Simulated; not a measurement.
# MgSe (model structure): convergence and level of theory in optics

Settings are changed, step by step, from a base run on MgSe (model structure). The structure is a model built here, which may or may not match a known phase.

Program: an electronic-structure code. Level of theory: DFT, PBE, plane-wave PAW, default files, scalar-relativistic, independent-particle optical response without local fields. Results are calculated unless marked as measured.

Report form: the programs' logs are mostly left out.

## Step 1: The structure

The cell holds 4 atoms: 2 Se and 2 Mg. Its edges and angles: a = 4.398 Å, b = 4.398 Å, c = 30.203 Å, α = 90.0°, β = 90.0°, γ = 90.0°. All Zn replaced by Mg in a single layer of ZnSe. Vacuum lies along c. The height across the vacuum is the one that the program set for its solve, not the one typed.

## Step 2: Relaxation

The structure was built or cut out here, so it is relaxed before any spectrum is computed.

This step: DFT, PBE, plane-wave PAW, default files, scalar-relativistic, relaxation.

Input file input.yaml:

```yaml
crystal:
  lattice:
    - [4.39795698, 0.0, 0.0]
    - [0.0, 4.39795698, 0.0]
    - [0.0, 0.0, 18.9900116]
  atoms:
    - { symbol: Se, position: [0.0, 0.0, 0.41571124] }
    - { symbol: Se, position: [0.5, 0.5, 0.58428876] }
    - { symbol: Mg, position: [0.0, 0.5, 0.5] }
    - { symbol: Mg, position: [0.5, 0.0, 0.5] }
  periodic: [true, true, false]
kpoints:
  mp_grid: { grid: [6, 6, 1] }
scf:
  occupations: { method: fermi_dirac, width: 0.05 }
hamiltonian:
  xc: pbe
  pseudopotentials: { kind: paw }
output:
  forces: true
  stress: true
relax:
  f_tol: 0.02
  max_steps: 50
  cell: {}
```

The run is started by

```
$ dft run input.yaml --threads 4 --pin off --max-ram 8192MiB --backend cpu --events-out ev --progress --plain --runs-dir out
```

The job ended after 15 s (4 threads of Intel Xeon Platinum 8488C (Sapphire Rapids), shared host; peak memory 1.1 GiB; 35 s of CPU time).

With the open boundary the program solves in a cell lengthened to 30.2 Å along the normal; volumes below are of that cell.

The steps of the relaxation:

```tsv
step	energy less that of the first step (eV)	largest force component (eV/Å)	volume (Å³)
1	0.0000	1.2432	584.18
2	-0.2633	0.0937	585.46
3	-0.2859	0.0308	598.81
4	-0.2976	0.0144	617.27
5*	-0.2978	0.0144	617.27
```

Relaxation steps marked * repeat the geometry before them on a plane-wave basis chosen anew for their cell, so energy and pressure can jump there.

The run keeps the 16 symmetry operations that it works with, so distortions that break them were not tested.

```tsv
cell as run	before	after	change
a (Å)	4.398	4.521	+2.8 %
b (Å)	4.398	4.521	+2.8 %
```

The atoms that moved most (Å, along periodic axes as changes of fractional coordinates times the final cell, across vacuum about the mean position):

```tsv
atom	dx	dy	dz	length
Se1	0.000	0.000	0.274	0.274
Se2	0.000	0.000	-0.274	0.274
```

Final coordinates:

```cif
data_structure
_symmetry_space_group_name_H-M 'P 1'
_symmetry_Int_Tables_number 1
_cell_length_a 4.5208
_cell_length_b 4.5208
_cell_length_c 30.2026
_cell_angle_alpha 90.000
_cell_angle_beta 90.000
_cell_angle_gamma 90.000
_cell_volume 617.27
loop_
_atom_site_label
_atom_site_type_symbol
_atom_site_fract_x
_atom_site_fract_y
_atom_site_fract_z
_atom_site_occupancy
Se1 Se 0.00000 0.00000 0.27046 1
Se2 Se 0.50000 0.50000 0.35830 1
Mg3 Mg 0.00000 0.50000 0.31438 1
Mg4 Mg 0.50000 0.00000 0.31438 1
```

The relaxation ends with a largest force component of 0.014 eV/Å.

## Step 3: Spectrum

With the density converged, the vertical transitions are summed over the zone.

This step: DFT, PBE, plane-wave PAW, default files, scalar-relativistic, independent-particle optical response without local fields.

Input file input.yaml:

```yaml
crystal:
  lattice:
    - [4.5207997666, 0.0, 0.0]
    - [0.0, 4.5207997666, 0.0]
    - [0.0, 0.0, 17.65]
  atoms:
    - { symbol: Se, position: [0.0, 0.0, 0.4248437675] }
    - { symbol: Se, position: [0.5, 0.5, 0.5751562325] }
    - { symbol: Mg, position: [0.0, 0.5, 0.5] }
    - { symbol: Mg, position: [0.5, 0.0, 0.5] }
kpoints:
  mp_grid: { grid: [6, 6, 1] }
scf:
  occupations: { method: fixed }
hamiltonian:
  xc: pbe
  pseudopotentials: { kind: paw }
output:
  optics:
    e_range: [0, 12]
    de: 0.05
    sigma: 0.1
    nscf_kmesh: { grid: [10, 10, 1] }
    bands: { spectra_wanted_up_to: 12 }
```

It took 19 s on 4 threads; peak memory 1.4 GiB; 70 s of CPU time.

Read-outs, printed or worked out from the files:

| Item | Value |
| --- | --- |
| static polarisability along x | 1.777 Å |
| onset (0.5 % absorbance, or the direct gap if higher) | 3.622 eV |
| strongest absorbance peak | 5.555 eV |
| peak absorbance | 21.07 % |
| least direct gap on the mesh | 3.622 eV |
| bands summed | 69 |
| spectra valid up to | 16.49 eV |
| program's estimate of the k-sum error in Im epsilon | 0.05 % |
| electrons in the f-sum | 16.01 |

The absorbance of the free sheet, E ∥ x or y by photon energy; read off at these points:

```tsv
photon energy (eV)	absorbance of the free sheet, E ∥ x or y (%)
3.250	0
3.500	0.111
3.750	2.58
4.000	2.66
4.250	4.05
4.500	5.89
4.750	5.90
5.000	6.93
5.250	16.0
5.500	20.5
5.550	21.1
5.750	14.9
6.000	10.3
6.250	9.87
6.500	13.5
6.750	13.5
6.950	15.4
7.000	15.3
7.250	14.6
7.500	14.8
7.750	11.1
8.000	8.23
8.250	6.83
8.500	4.81
8.750	2.91
9.000	2.59
9.250	2.43
9.500	2.15
9.750	1.86
10.000	2.28
10.250	2.58
10.500	1.94
10.750	2.44
11.000	2.06
11.250	1.79
11.500	2.10
11.750	2.24
12.000	2.04
```

The most distinct maxima of the absorbance of the free sheet, E ∥ x or y lie at 5.55 and 6.95 eV, the highest at 5.55 eV. 

## Step 4: Uniaxial strain, x +2.0 %

How does the response follow a deformation of the cell?

Changes to input.yaml since step 3:

```diff
@@ -2,3 +2,3 @@
   lattice:
-    - [4.5207997666, 0.0, 0.0]
+    - [4.611215762, 0.0, 0.0]
     - [0.0, 4.5207997666, 0.0]
```

Elapsed: 33 s, on 4 threads; peak memory 1.7 GiB.

Numbers from this step:

```
static polarisability along x                         : 1.800 Å
onset (0.5 % absorbance, or the direct gap if higher) : 3.542 eV
strongest absorbance peak                             : 5.458 eV
peak absorbance                                       : 20.68 %
least direct gap on the mesh                          : 3.542 eV
bands summed                                          : 70
spectra valid up to                                   : 16.51 eV
program's estimate of the k-sum error in Im epsilon   : 0.14 %
electrons in the f-sum                                : 16.03
```

The atoms keep their fractional positions in the strained cell; they aren't relaxed.

The static polarisability goes from 1.78 to 1.80 Å, the least direct gap goes from 3.62 to 3.54 eV, the onset goes from 3.62 to 3.54 eV and the strongest peak goes from 5.55 to 5.46 eV, at 1.8 times the base run's time.

## Step 5: Functional LDA

The cell stays as it is, so only the potential changes with the functional.

This step: DFT, LDA, plane-wave PAW, default files, scalar-relativistic, independent-particle optical response without local fields.

Changes to input.yaml since step 4:

```diff
@@ -2,3 +2,3 @@
   lattice:
-    - [4.611215762, 0.0, 0.0]
+    - [4.5207997666, 0.0, 0.0]
     - [0.0, 4.5207997666, 0.0]
@@ -15,3 +15,3 @@
 hamiltonian:
-  xc: pbe
+  xc: lda
   pseudopotentials: { kind: paw }
```

It took 21 s on 4 threads; peak memory 1.4 GiB.

This step gave:

| Quantity | Value |
| --- | --- |
| static polarisability along x | 1.870 Å |
| onset (0.5 % absorbance, or the direct gap if higher) | 3.434 eV |
| strongest absorbance peak | 5.402 eV |
| peak absorbance | 20.75 % |
| least direct gap on the mesh | 3.434 eV |
| bands summed | 68 |
| spectra valid up to | 16.32 eV |
| program's estimate of the k-sum error in Im epsilon | 0.05 % |
| electrons in the f-sum | 15.97 |

The runs together. The absorbance of the free sheet by photon energy; read off at these points:

```tsv
photon energy (eV)	base run (%)	functional LDA (%)
3.00	0	0
3.50	0.111	2.23
4.00	2.66	3.07
4.50	5.89	5.99
5.00	6.93	10.8
5.40	19.7	20.8
5.50	20.5	18.9
6.00	10.3	8.94
6.50	13.5	13.2
6.80	14.0	15.0
7.00	15.3	14.8
7.50	14.8	13.3
8.00	8.23	7.40
8.50	4.81	4.46
9.00	2.59	2.01
9.50	2.15	1.99
10.00	2.28	2.10
10.50	1.94	1.85
11.00	2.06	2.04
11.50	2.10	1.92
12.00	2.04	1.85
```

The static polarisability goes from 1.78 to 1.87 Å, the least direct gap goes from 3.62 to 3.43 eV, the onset goes from 3.62 to 3.43 eV and the strongest peak goes from 5.55 to 5.40 eV, at about the same cost.

## Step 6: The ladder

Times are for 4 threads of Intel Xeon Platinum 8488C (Sapphire Rapids), shared host. The series side by side:

```tsv
no.	run	static polarisability along x (Å)	onset (0.5 % absorbance, or the direct gap if higher) (eV)	strongest absorbance peak (eV)	time	memory (GiB)
1	spectrum	1.777	3.622	5.555	19 s	1.4
2	uniaxial strain, x +2.0 %	1.800	3.542	5.458	33 s	1.7
3	functional LDA	1.870	3.434	5.402	21 s	1.4
```

## Step 7: Summary of results

```
static polarisability along x                         : 1.78 Å
onset (0.5 % absorbance, or the direct gap if higher) : 3.62 eV
strongest absorbance peak                             : 5.55 eV
peak absorbance                                       : 21.1 %
```

In words: The static polarisability moves most in “functional LDA” (+5 %) and “uniaxial strain, x +2.0 %” (+1 %). Lines 0.1 eV wide carry a tail of absorption under the direct gap, past the threshold already at 3.56 eV. Across the runs of step 6 the static polarisability along x runs from 1.78 Å (spectrum) to 1.87 Å (functional LDA), while the wall time spans a factor of 1.8. Excitons and phonon-assisted transitions are missing, and so are local fields; PBE gaps are as a rule too small, which pulls the onset down and the polarisability up. In the base run ε includes the program's bounded estimate of what the bands above those summed add. In the base run the cell is 17.6 Å high, and the in-plane polarisability is (ε − 1) times that height over 4π; a run in another cell uses its own height.

[Logs are printed without paths, hosts, clocks, repeated set-up lines and the standing remarks that a program may print on its own settings, such as how far it seeks lower states.]

[Hosts, paths, dates, database ids (printed as entryN), source tags and the programs' standing remarks are cut or masked in the printed files.]
